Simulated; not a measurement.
**MgSc2S4 (Fd-3m): Sc_i (6-fold void), q = +2**

How does the lattice of MgSc2S4 (Fd-3m) respond to Sc_i (6-fold void) at charge +2, and which states lie at the filling edge? The model is a cell of 56 host atoms with 1 Sc put in.

Main program and level: unnamed code; plane-wave PAW DFT, PBEsol; relaxation and single points of a defect supercell at fixed charge in a uniform background.

### 1. Set-up

The cell holds 57 atoms: 8 Mg, 17 Sc and 32 S. Its edges and angles: a = 10.581 Å, b = 10.581 Å, c = 10.581 Å, α = 90.0°, β = 90.0°, γ = 90.0°. It derives from MgSc2S4 (space group Fd-3m). Nearest the centre at fractional (0.250, 0.250, 0.008): Sc57 at 0.00 Å, S49 at 2.30 Å, S29 at 2.30 Å, S25 at 2.30 Å, S53 at 2.30 Å, Sc21 at 2.34 Å, Sc17 at 2.34 Å, Mg5 at 2.56 Å. The cell carries charge +2.

The host's dielectric constants go in as inputs: 6.61 for the electrons alone, 15.67 with the ions, from a response run on this crystal (DFPT, PBEsol) at that run's own cell.

The cell's shortest repeat is 10.6 Å.

The run is spin-polarised, with the moment locked to 1 μB.

### 2. Geometry, PBEsol

Random displacements of about 0.05 Å break the site symmetry at the start, so that the relaxation can reach a distorted minimum if there is one. Forces are taken at one point at (¼, ¼, ¼). The cell holds 2 electrons fewer than the neutral one, with a uniform background that keeps it neutral on the whole. The electron count is odd, so at least one spin is unpaired; this run locks the moment at 1 μB.

The input, qp2_M1.relax/input.yaml:

```yaml
crystal:
  lattice:
    - [10.58071308, 0.0, 0.0]
    - [0.0, 10.58071308, 0.0]
    - [0.0, 0.0, 10.58071308]
  atoms:
    - { symbol: Mg, position: [0.0, 0.0, 0.0] }
    - { symbol: Mg, position: [0.0, 0.5, 0.5] }
    - { symbol: Mg, position: [0.5, 0.0, 0.5] }
    - { symbol: Mg, position: [0.5, 0.5, 0.0] }
    - { symbol: Mg, position: [0.25, 0.25, 0.25] }
    - { symbol: Mg, position: [0.25, 0.75, 0.75] }
    - { symbol: Mg, position: [0.75, 0.25, 0.75] }
    - { symbol: Mg, position: [0.75, 0.75, 0.25] }
    - { symbol: Sc, position: [0.125, 0.125, 0.625] }
    - { symbol: Sc, position: [0.125, 0.625, 0.125] }
    - { symbol: Sc, position: [0.625, 0.125, 0.125] }
    - { symbol: Sc, position: [0.625, 0.625, 0.625] }
    - { symbol: Sc, position: [0.375, 0.375, 0.625] }
    - { symbol: Sc, position: [0.375, 0.875, 0.125] }
    - { symbol: Sc, position: [0.875, 0.375, 0.125] }
    - { symbol: Sc, position: [0.875, 0.875, 0.625] }
    - { symbol: Sc, position: [0.375, 0.125, 0.875] }
    - { symbol: Sc, position: [0.375, 0.625, 0.375] }
    - { symbol: Sc, position: [0.875, 0.125, 0.375] }
    - { symbol: Sc, position: [0.875, 0.625, 0.875] }
    - { symbol: Sc, position: [0.125, 0.375, 0.875] }
    - { symbol: Sc, position: [0.125, 0.875, 0.375] }
    - { symbol: Sc, position: [0.625, 0.375, 0.375] }
    - { symbol: Sc, position: [0.625, 0.875, 0.875] }
    - { symbol: S, position: [0.38308278, 0.11691722, 0.11691722] }
    - { symbol: S, position: [0.38308278, 0.61691722, 0.61691722] }
    - { symbol: S, position: [0.88308278, 0.11691722, 0.61691722] }
    - { symbol: S, position: [0.88308278, 0.61691722, 0.11691722] }
    - { symbol: S, position: [0.36691722, 0.36691722, 0.86691722] }
    - { symbol: S, position: [0.36691722, 0.86691722, 0.36691722] }
    - { symbol: S, position: [0.86691722, 0.36691722, 0.36691722] }
    - { symbol: S, position: [0.86691722, 0.86691722, 0.86691722] }
    - { symbol: S, position: [0.36691722, 0.13308278, 0.63308278] }
    - { symbol: S, position: [0.36691722, 0.63308278, 0.13308278] }
    - { symbol: S, position: [0.86691722, 0.13308278, 0.13308278] }
    - { symbol: S, position: [0.86691722, 0.63308278, 0.63308278] }
    - { symbol: S, position: [0.11691722, 0.11691722, 0.38308278] }
    - { symbol: S, position: [0.11691722, 0.61691722, 0.88308278] }
    - { symbol: S, position: [0.61691722, 0.11691722, 0.88308278] }
    - { symbol: S, position: [0.61691722, 0.61691722, 0.38308278] }
    - { symbol: S, position: [0.38308278, 0.38308278, 0.38308278] }
    - { symbol: S, position: [0.38308278, 0.88308278, 0.88308278] }
    - { symbol: S, position: [0.88308278, 0.38308278, 0.88308278] }
    - { symbol: S, position: [0.88308278, 0.88308278, 0.38308278] }
    - { symbol: S, position: [0.13308278, 0.36691722, 0.63308278] }
    - { symbol: S, position: [0.13308278, 0.86691722, 0.13308278] }
    - { symbol: S, position: [0.63308278, 0.36691722, 0.13308278] }
    - { symbol: S, position: [0.63308278, 0.86691722, 0.63308278] }
    - { symbol: S, position: [0.13308278, 0.13308278, 0.86691722] }
    - { symbol: S, position: [0.13308278, 0.63308278, 0.36691722] }
    - { symbol: S, position: [0.63308278, 0.13308278, 0.36691722] }
    - { symbol: S, position: [0.63308278, 0.63308278, 0.86691722] }
    - { symbol: S, position: [0.11691722, 0.38308278, 0.11691722] }
    - { symbol: S, position: [0.11691722, 0.88308278, 0.61691722] }
    - { symbol: S, position: [0.61691722, 0.38308278, 0.61691722] }
    - { symbol: S, position: [0.61691722, 0.88308278, 0.11691722] }
  supercell: [1, 1, 1]
  defects: [{ interstitial: { symbol: Sc, position: [0.25, 0.25, 0.007651] } }]
total_charge: 2
basis:
  ecutwfc: 420
  xc_grid: 2
hamiltonian:
  xc: pbesol
kpoints:
  mp_grid: { grid: [1, 1, 1], shift: [0.25, 0.25, 0.25] }
magnetization:
  spin_polarized: true
  initial_magnetization: 1
  spin_locking: { lock_magnetization: hard }
scf:
  occupations: { method: fixed }
  max_iter: 80
output:
  forces: true
  charged_corrections: { epsilon: 6.61, static_epsilon: 15.67 }
relax:
  f_tol: 0.02
  max_steps: 80
  random_displacement: { amplitude: 0.05, seed: 4533 }
checkpoint:
  write: "../qp2_M1.relax.run"
  compress: false
  write_wavefunctions: true
  write_every: 100000
```

Run with:

```bash
$ dft run input.yaml --threads 4 --pin off --max-ram 14131MiB --backend cpu --events-out ev --progress --plain --runs-dir out
```

Numbers of over 12 decimals in the logs are rounded to 6 here.

What it wrote:

```text
[... repeated set-up lines and file paths are left out, and long positions are rounded to six places ...]
Engine: dft, aarch64-unknown-linux-gnu
Pseudopotentials: kind: paw
Pseudopotential: Mg, paw, valence charge 10, recommended cutoff 420 eV (normal), Mg.paw
Pseudopotential: Sc, paw, valence charge 11, recommended cutoff 420 eV (normal), Sc.paw
Pseudopotential: S, paw, valence charge 6, recommended cutoff 420 eV (normal), S.paw
Functional definition: PBEsol
  exchange = pbesol_x
  correlation = pbesol_c
Crystal: 57 atoms, lattice volume = 1184.527 Å³
Basis set: ecut = 420 eV, 23031 PW (Γ), exchange–correlation on 144×144×144 points (8 copies of the dense FFT grid, shifted against one another)
Bands: 286, of which v1, the nominal top of the filled ones, is band 229 counted from 1 (228 counted from 0)
Symmetry: 1 space group operations
k-points: 1
Non-local potential: Mg, projectors of the file, l = 0: 3, l = 1: 2, l = 2: 1
Non-local potential: Sc, projectors of the file, l = 0: 3, l = 1: 2, l = 2: 3, l = 3: 1
Non-local potential: S, projectors of the file, l = 0: 2, l = 1: 2, l = 2: 2
PAW form: soft (Blöchl's): semilocal exchange-correlation on the pseudo side does not see the compensation charge
PAW frozen core: Mg, regenerated for the run's functional, and the local potential with it (the file was generated under x = pbe(κ = 0.804, μ = 0.219515), c = pbe(β = 0.066725))
PAW frozen core: Sc, regenerated for the run's functional, and the local potential with it (the file was generated under x = pbe(κ = 0.804, μ = 0.219515), c = pbe(β = 0.066725))
PAW frozen core: S, regenerated for the run's functional, and the local potential with it (the file was generated under x = pbe(κ = 0.804, μ = 0.219515), c = pbe(β = 0.066725))
PAW one-centre angular grid: Mg, 110 points (default); XC on 64 Gauss nodes
PAW one-centre angular grid: Sc, 590 points (default); XC on 64 Gauss nodes
PAW one-centre angular grid: S, 110 points (default); XC on 64 Gauss nodes
Initial density: superposition of atomic densities (chi_scale 0.1, normalization cell, long waves kept (reshape's long-wave potential 0.20 eV rms))
Starting moments: Σ|m| = 1 μB on 57 of 57 sites
Initial wavefunctions: pseudopotential atomic-orbital guess
Functional: x = pbesol(κ = 0.804, μ = 0.123457), c = pbesol(β = 0.046)
SCF iter   1: F=—  HF=-79642.145147 eV  |F-HF|=—  |Δ(HF+E_count)|=         —  Δρ=4.28e-2 (↑4.28e-2 ↓4.28e-2)  dr2=3.25e2  dr2_m=1.51e-2  M=1.000 μB ∫|m|=1.008 μB  β_m=0.30  ethr=3.10e-3  ⟨swp⟩=3.0  Hψ=1518  notcnv=0  defer=108
preconditioner: auto → Resta (q_TF=auto, 2.328 Å⁻¹)  ε∞=7.6  [insulator: Δε(μ)=0.041 eV  Ē_g=6.754 eV  n_scr=250 (ndim 8)  ℏωp=17.3 eV  f_vac=0.000  ε∞_Penn≈7.6]
spin=Collinear: Resta preconditioning applied to the charge; magnetization (m = ρ↑ − ρ↓) channel mixes plain (no charge-response kernel on spin).
SCF iter   2: F=—  HF=-79625.488150 eV  |F-HF|=—  |Δ(HF+E_count)|=    1.67e1  Δρ=1.85e-2 (↑1.81e-2 ↓1.85e-2)  dr2=3.24e1  dr2_m=1.25e-2  M=1.000 μB ∫|m|=1.007 μB  β_m=0.29  ethr=3.10e-3  ⟨swp⟩=4.0  Hψ=1059  notcnv=0  defer=105
SCF iter   3: F=—  HF=-79621.665403 eV  |F-HF|=—  |Δ(HF+E_count)|=    3.82e0  Δρ=1.32e-2 (↑1.23e-2 ↓1.32e-2)  dr2=1.48e1  dr2_m=2.16e-2  M=1.000 μB ∫|m|=1.012 μB  β_m=0.60  ethr=3.10e-3  ⟨swp⟩=3.0  Hψ=1041  notcnv=0  defer=106
SCF iter   4: F=—  HF=-79619.366923 eV  |F-HF|=—  |Δ(HF+E_count)|=    2.30e0  Δρ=9.69e-3 (↑9.69e-3 ↓5.59e-3)  dr2=5.90e0  dr2_m=8.71e-2  M=1.000 μB ∫|m|=1.119 μB  β_m=0.61  ethr=3.10e-3  ⟨swp⟩=3.5  Hψ=1305  notcnv=0  defer=108
SCF iter   5: F=—  HF=-79618.804906 eV  |F-HF|=—  |Δ(HF+E_count)|=   5.62e-1  Δρ=4.21e-3 (↑4.21e-3 ↓2.86e-3)  dr2=1.32e0  dr2_m=1.82e-2  M=1.000 μB ∫|m|=1.154 μB  β_m=0.68  ethr=1.29e-3  ⟨swp⟩=2.5  Hψ=727  notcnv=0  defer=109
SCF iter   6: F=—  HF=-79618.710337 eV  |F-HF|=—  |Δ(HF+E_count)|=   9.46e-2  Δρ=2.47e-3 (↑2.47e-3 ↓1.34e-3)  dr2=3.66e-1  dr2_m=9.70e-3  M=1.000 μB ∫|m|=1.146 μB  β_m=0.69  ethr=2.89e-4  ⟨swp⟩=3.5  Hψ=872  notcnv=0  defer=111
SCF iter   7: F=—  HF=-79618.692735 eV  |F-HF|=—  |Δ(HF+E_count)|=   1.76e-2  Δρ=1.38e-3 (↑1.38e-3 ↓6.20e-4)  dr2=8.63e-2  dr2_m=3.79e-3  M=1.000 μB ∫|m|=1.144 μB  β_m=0.65  ethr=8.01e-5  ⟨swp⟩=3.0  Hψ=1012  notcnv=0  defer=111
SCF iter   8: F=—  HF=-79618.691351 eV  |F-HF|=—  |Δ(HF+E_count)|=   1.38e-3  Δρ=3.76e-4 (↑3.76e-4 ↓2.68e-4)  dr2=8.98e-3  dr2_m=2.63e-4  M=1.000 μB ∫|m|=1.145 μB  β_m=0.71  ethr=1.89e-5  ⟨swp⟩=4.0  Hψ=837  notcnv=0  defer=111
SCF iter   9: F=—  HF=-79618.694794 eV  |F-HF|=—  |Δ(HF+E_count)|=   3.44e-3  Δρ=1.56e-4 (↑1.56e-4 ↓1.33e-4)  dr2=1.80e-3  dr2_m=3.10e-5  M=1.000 μB ∫|m|=1.144 μB  β_m=0.82  ethr=1.96e-6  ⟨swp⟩=2.0  Hψ=960  notcnv=0  defer=111
SCF iter  10: F=—  HF=-79618.695366 eV  |F-HF|=—  |Δ(HF+E_count)|=   5.72e-4  Δρ=6.05e-5 (↑6.05e-5 ↓3.30e-5)  dr2=1.29e-4  dr2_m=6.21e-6  M=1.000 μB ∫|m|=1.143 μB  β_m=0.90  ethr=3.94e-7  ⟨swp⟩=2.5  Hψ=898  notcnv=0  defer=111
SCF iter  11: F=—  HF=-79618.695409 eV  |F-HF|=—  |Δ(HF+E_count)|=   4.31e-5  Δρ=1.86e-5 (↑1.86e-5 ↓1.41e-5)  dr2=1.64e-5  dr2_m=3.71e-7  M=1.000 μB ∫|m|=1.143 μB  β_m=0.88  ethr=2.82e-8  ⟨swp⟩=2.5  Hψ=905  notcnv=0  defer=111
SCF iter  12: F=—  HF=-79618.695409 eV  |F-HF|=—  |Δ(HF+E_count)|=   7.62e-7  Δρ=1.21e-5 (↑1.21e-5 ↓5.91e-6)  dr2=4.89e-6  dr2_m=2.64e-7  M=1.000 μB ∫|m|=1.143 μB  β_m=0.86  ethr=2.19e-9  ⟨swp⟩=4.0  Hψ=1657  notcnv=0
SCF iter  13: F=-79618.695409 eV  HF=-79618.695409 eV  |F-HF|=4.26e-8  |Δ(HF+E_count)|=   1.48e-8  Δρ=3.88e-6 (↑3.88e-6 ↓1.62e-6)  dr2=3.41e-7  dr2_m=3.46e-8  M=1.000 μB ∫|m|=1.143 μB  ethr=1.07e-9  ⟨swp⟩=3.0  Hψ=1421  notcnv=0
SCF 1 converged in 13 iterations: F = -79618.695409 eV  dr2 = 3.41e-7
  greatest PAW one-centre occupation: 1.000 electrons in one spin orbital (limit 2), on the Mg atom at site 4 (counted from 0), in its partial waves of l = 0
relax step   1: F+E_penalty+E_count = -79618.69540938 eV  Δ(F+E_penalty+E_count) = +0.000e0 eV  max|allowed force component| = 4.157e0 eV/Å  Δτ_max = 0.0000 Å  (13 SCF iters, dr2 threshold 1.00e-5 eV, accepted)
[... the SCF cycles and remarks between the steps are left out from here to the last step ...]
relax step   2: F+E_penalty+E_count = -79621.58172229 eV  Δ(F+E_penalty+E_count) = -2.886e0 eV  max|allowed force component| = 1.884e0 eV/Å  Δτ_max = 0.1971 Å  (8 SCF iters, dr2 threshold 1.00e-4 eV, accepted)
relax step   3: F+E_penalty+E_count = -79622.63557679 eV  Δ(F+E_penalty+E_count) = -1.054e0 eV  max|allowed force component| = 7.809e-1 eV/Å  Δτ_max = 0.1966 Å  (8 SCF iters, dr2 threshold 1.00e-4 eV, accepted)
[...]
relax step  29: F+E_penalty+E_count = -79624.26657960 eV  Δ(F+E_penalty+E_count) = -2.154e-1 eV  max|allowed force component| = 6.347e-1 eV/Å  Δτ_max = 0.1962 Å  (7 SCF iters, dr2 threshold 1.00e-4 eV, accepted)
relax step  30: F+E_penalty+E_count = -79624.54947797 eV  Δ(F+E_penalty+E_count) = -2.829e-1 eV  max|allowed force component| = 6.383e-1 eV/Å  Δτ_max = 0.1924 Å  (6 SCF iters, dr2 threshold 1.00e-4 eV, accepted)
relax step  31: F+E_penalty+E_count = -79624.82045888 eV  Δ(F+E_penalty+E_count) = -2.710e-1 eV  max|allowed force component| = 4.649e-1 eV/Å  Δτ_max = 0.1900 Å  (6 SCF iters, dr2 threshold 1.00e-4 eV, accepted)
relax step  32: F+E_penalty+E_count = -79625.09045835 eV  Δ(F+E_penalty+E_count) = -2.700e-1 eV  max|allowed force component| = 1.563e-1 eV/Å  Δτ_max = 0.2000 Å  (6 SCF iters, dr2 threshold 1.00e-4 eV, accepted)
relax step  33: F+E_penalty+E_count = -79625.13439368 eV  Δ(F+E_penalty+E_count) = -4.394e-2 eV  max|allowed force component| = 5.578e-2 eV/Å  Δτ_max = 0.1213 Å  (8 SCF iters, dr2 threshold 2.76e-6 eV, accepted)
relax step  34: F+E_penalty+E_count = -79625.13526959 eV  Δ(F+E_penalty+E_count) = -8.759e-4 eV  max|allowed force component| = 4.144e-2 eV/Å  Δτ_max = 0.0157 Å  (7 SCF iters, accepted)
SCF iter   1: F=—  HF=-79625.135522 eV  |F-HF|=—  |Δ(HF+E_count)|=         —  Δρ=1.48e-4 (↑1.46e-4 ↓1.48e-4)  dr2=9.56e-4  dr2_m=5.76e-6  M=1.000 μB ∫|m|=1.101 μB  β_m=0.30  ethr=1.83e-6  ⟨swp⟩=5.0  Hψ=1049  notcnv=0  defer=111
SCF iter   2: F=—  HF=-79625.135404 eV  |F-HF|=—  |Δ(HF+E_count)|=   1.19e-4  Δρ=1.03e-4 (↑1.02e-4 ↓1.03e-4)  dr2=4.26e-4  dr2_m=3.15e-6  M=1.000 μB ∫|m|=1.101 μB  β_m=0.60  ethr=2.09e-7  ⟨swp⟩=1.0  Hψ=612  notcnv=0  defer=111
SCF iter   3: F=—  HF=-79625.135327 eV  |F-HF|=—  |Δ(HF+E_count)|=   7.70e-5  Δρ=2.03e-5 (↑2.03e-5 ↓1.75e-5)  dr2=2.20e-5  dr2_m=2.04e-7  M=1.000 μB ∫|m|=1.101 μB  β_m=0.61  ethr=9.31e-8  ⟨swp⟩=2.0  Hψ=873  notcnv=0  defer=104
SCF iter   4: F=—  HF=-79625.136277 eV  |F-HF|=—  |Δ(HF+E_count)|=   9.50e-4  Δρ=1.04e-5 (↑1.04e-5 ↓6.78e-6)  dr2=4.88e-6  dr2_m=1.33e-7  M=1.000 μB ∫|m|=1.101 μB  β_m=0.64  ethr=4.81e-9  ⟨swp⟩=2.5  Hψ=910  notcnv=0  defer=104
SCF iter   5: F=—  HF=-79625.136277 eV  |F-HF|=—  |Δ(HF+E_count)|=   1.12e-7  Δρ=2.95e-6 (↑2.95e-6 ↓2.86e-6)  dr2=6.74e-7  dr2_m=1.79e-9  M=1.000 μB ∫|m|=1.101 μB  β_m=0.71  ethr=1.07e-9  ⟨swp⟩=2.0  Hψ=909  notcnv=0  defer=104
SCF iter   6: F=—  HF=-79625.136277 eV  |F-HF|=—  |Δ(HF+E_count)|=   9.22e-8  Δρ=1.07e-6 (↑1.07e-6 ↓9.77e-7)  dr2=1.04e-7  dr2_m=5.12e-10  M=1.000 μB ∫|m|=1.101 μB  β_m=0.80  ethr=1.47e-10  ⟨swp⟩=2.0  Hψ=811  notcnv=0  defer=104
SCF iter   7: F=-79625.136277 eV  HF=-79625.136277 eV  |F-HF|=5.33e-9  |Δ(HF+E_count)|=   2.17e-8  Δρ=4.65e-7 (↑4.65e-7 ↓3.88e-7)  dr2=1.78e-8  dr2_m=7.29e-11  M=1.000 μB ∫|m|=1.101 μB  ethr=2.19e-11  ⟨swp⟩=3.0  Hψ=1438  notcnv=0
SCF 35 converged in 7 iterations: F = -79625.136277 eV  dr2 = 1.78e-8
relax step  35: F+E_penalty+E_count = -79625.13627707 eV  Δ(F+E_penalty+E_count) = -1.007e-3 eV  max|allowed force component| = 9.805e-3 eV/Å  Δτ_max = 0.0060 Å  (7 SCF iters, accepted)
NSCF: frozen V_eff on 1 k-points
the band table was solved once a step of the walk had ended and its energy, with any forces and stress, was formed, with the checks that follow a solve (2445 applications of the Hamiltonian). They found nothing against the state; [...]
SCF converged after 7 iterations
Stability checked in part: among states of this total moment the steps that led to this state did not find it unstable. No probe was made; neither looks for a lower state of another moment (fixed_total_moment; see scf.lower_state_search)
Magnetization: 1.0000 μB (229.0000 up, 228.0000 down)
Absolute magnetization: 1.0998 μB (∫|ρ↑−ρ↓|, with the PAW one-centre terms)
Spin contamination: 0.0012 ħ² per cell (⟨S²⟩ above its minimum at these occupations)
Per-site moments (μB) at R_I (Å): [(0.00364873, 1.006477), (0.00229454, 1.005074), (0.00222759, 0.952398), [... 54 left out ...]
Free energy (F): -79625.136277 eV
Harris-Foulkes:  -79625.136277 eV  (|F-HF|=5.33e-9)
Internal energy: -79625.136277 eV  (E = F + TS)
E sigma→0 (E₀):  -79625.136277 eV
Fermi energy:    7.761187 (↑ 7.761187, ↓ 6.078753) eV
--- Per-component energies (eV) ---
  E_band       = -5914.889995
  E_kinetic    = 8478.788708
  E_local      = -34114.535554  (includes V_loc(G=0)·N_el)
  E_nonlocal   = 3052.534787
  E_hartree    = 12147.298254
  E_xc         = -5085.165766
  E_vxc        = -5309.305378  (∫ρ·V_xc dr)
  E_paw        = -36770.948748  (= ΣΔE_a)
  E_vpaw       = -2316.969949  (= ΣTr[D̂ρ^β])
  E_aug_tail   = 0.000203  (compensation charges beyond the density's cutoff)
  E_ewald      = -27337.754863
  E_core_change = 4.646701  (= ΣΔE_core)
  E_smearing   = -0.000000  (= −TS)
  E_closure    = 0.000000  (closes the sum)
  E_deformation_potential = 27.702694  (in the stress; not in F)
  Σ components = -79625.136277   (vs F -79625.136277, Δ=0.00e0)
--- Forces (eV/Å), atoms counted from 1 ---
  atom   1  Mg     0.00228926     0.00064905     0.00196505
  atom   2  Mg     0.00109352    -0.00033868     0.00078642
  [... 1 atom left out ...]
  atom   4  Mg     0.00230627     0.00065511    -0.00183202
  atom   5  Mg     0.00162770     0.00668315    -0.00462832
  [... 11 atoms left out ...]
  atom  17  Sc    -0.00419723     0.00069712    -0.00045521
  [... 3 atoms left out ...]
  atom  21  Sc    -0.00428287     0.00045052     0.00634058
  [... 3 atoms left out ...]
  atom  25  S      0.00289137    -0.00414556     0.00017349
  [... 3 atoms left out ...]
  atom  29  S      0.00375942    -0.00158089     0.00026503
  [... 19 atoms left out ...]
  atom  49  S      0.00013571    -0.00461360    -0.00786846
  [... 3 atoms left out ...]
  atom  53  S      0.00038193    -0.00004079     0.00096091
  [... 3 atoms left out ...]
  atom  57  Sc    -0.00381389     0.00135597     0.00215646
  max |Σ_I F_I| component: 6.40e-5 eV/Å
--- Charged-cell corrections in eV (Makov–Payne, q = +2.000 e, ε = 15.670) ---
  F (periodic)     = -79625.136277  (uncorrected; the corrections below are reported, never added to it)
  E_corr1          = +0.492836  (monopole, q²α_M/2εL)
  F Makov-Payne    = -79624.643441  (F + E_corr1; no measured alignment; for a localised charge, not one spread in a band: unchecked)
  no potential alignment in this run, which stands beside a crystal: run the host's input off dft write-host-input, and read the two finished runs by dft place-levels (neither reads a slab, a wire or a sheet, whose cell leaves a vacuum)
--- Band table (eV) ---
  k-point 0 ↑: bands = ["-68.6918", "-68.2602", "-68.1518", "-68.0427", [... 278 left out ...] "10.0985", "10.2744", "10.3045", "10.3385"]
  k-point 0 ↓: bands = ["-68.6912", "-68.2575", "-68.1506", "-68.0416", [... 278 left out ...] "10.1378", "10.2877", "10.3209", "10.3507"]
--- Relaxed structure (35 steps of the walk, 33 accepted, 0 SCFs on fresh bases) ---
  F+E_penalty+E_count = -79625.13627707 eV   max|allowed force component| = 9.805e-3 eV/Å
  atoms:
    - { symbol: Mg, position: [-0.000390, 0.003553, 0.000142] }
    - { symbol: Mg, position: [-0.000667, 0.496291, 0.492823] }
    [... 1 atom left out ...]
    - { symbol: Mg, position: [0.514765, 0.518357, -0.021897] }
    - { symbol: Mg, position: [0.337102, 0.138749, 0.356989] }
    [... 11 atoms left out ...]
    - { symbol: Sc, position: [0.369859, 0.120877, 0.868019] }
    [... 3 atoms left out ...]
    - { symbol: Sc, position: [0.115934, 0.373500, 0.872246] }
    [... 3 atoms left out ...]
    - { symbol: S, position: [0.370350, 0.120464, 0.118424] }
    [... 3 atoms left out ...]
    - { symbol: S, position: [0.363791, 0.367187, 0.879522] }
    [... 19 atoms left out ...]
    - { symbol: S, position: [0.130918, 0.132655, 0.860959] }
    [... 3 atoms left out ...]
    - { symbol: S, position: [0.113801, 0.377502, 0.118336] }
    [... 3 atoms left out ...]
    - { symbol: Sc, position: [0.347676, 0.361493, 0.133854] }
```

The job ended after 18 min (4 threads of Arm Neoverse V1, shared host; peak memory 3.5 GiB; 69 min of CPU time).

Relaxation path (22 of 35):

| step | energy less that of the first step (eV) | largest force component (eV/Å) |
| --- | --- | --- |
| 1 | 0.0000 | 4.1568 |
| 3 | -3.9402 | 0.7809 |
| 4 | -4.1661 | 0.1866 |
| 6 | -4.2920 | 0.3477 |
| 7 | -4.3183 | 0.3417 |
| 9 | -4.3846 | 0.3494 |
| 11 | -4.4044 | 0.1303 |
| 12 | -4.4137 | 0.0115 |
| 14 | -4.4172 | 0.0412 |
| 16 | -4.4585 | 0.1304 |
| 17 | -4.5261 | 0.1733 |
| 19 | -4.7074 | 0.2001 |
| 20 | -4.7727 | 0.1793 |
| 22 | -4.8669 | 0.3035 |
| 24 | -5.0109 | 0.1873 |
| 25 | -5.0747 | 0.2808 |
| 27 | -5.2295 | 0.3711 |
| 29 | -5.5712 | 0.6347 |
| 30 | -5.8541 | 0.6383 |
| 32 | -6.3950 | 0.1563 |
| 33 | -6.4390 | 0.0558 |
| 35 | -6.4409 | 0.0098 |

Relaxation steps 9, 11 were tried and not accepted.

The atoms that moved most (Å, from the sites as typed, ahead of the random displacement, the mean shift of all atoms taken out):

| atom | dx | dy | dz | length |
| --- | --- | --- | --- | --- |
| Sc57 | 1.034 | 1.181 | 1.329 | 2.057 |
| Mg5 | 0.922 | -1.176 | 1.126 | 1.871 |
| Mg4 | 0.157 | 0.195 | -0.238 | 0.345 |
| S47 | -0.256 | 0.003 | -0.046 | 0.260 |
| Mg3 | 0.128 | -0.155 | 0.108 | 0.228 |
| S51 | -0.209 | 0.002 | -0.044 | 0.214 |
| S52 | 0.103 | 0.092 | -0.132 | 0.191 |
| S33 | -0.027 | 0.003 | -0.178 | 0.180 |

The largest force component ends at 0.0098 eV/Å, within the tolerance of 0.02 eV/Å. The energy fell by 6.44 eV, counted from the randomly displaced start.

Neighbours of Sc57 at the end:

```
atom  distance (Å)
 S53         2.486
 S25         2.567
 S41         2.570
 S29         2.697
 S34         2.709
 S47         2.764
 Mg4         2.932
 Mg5         3.338
```

(Part 1 of 2 ends here.)

[Logs are printed without paths, hosts, clocks, repeated set-up lines and the standing remarks that a program may print on its own settings, such as how far it seeks lower states.]

[Hosts, paths, dates, database ids (printed as entryN), source tags and the programs' standing remarks are cut or masked in the printed files.]

[A defect's name tells the site on which it was built; relaxed atoms can leave that site.]

[For some hosts the program warned that the k-mesh of the response run may be too coarse for force constants and the static dielectric constant; such warnings are not shown here.]
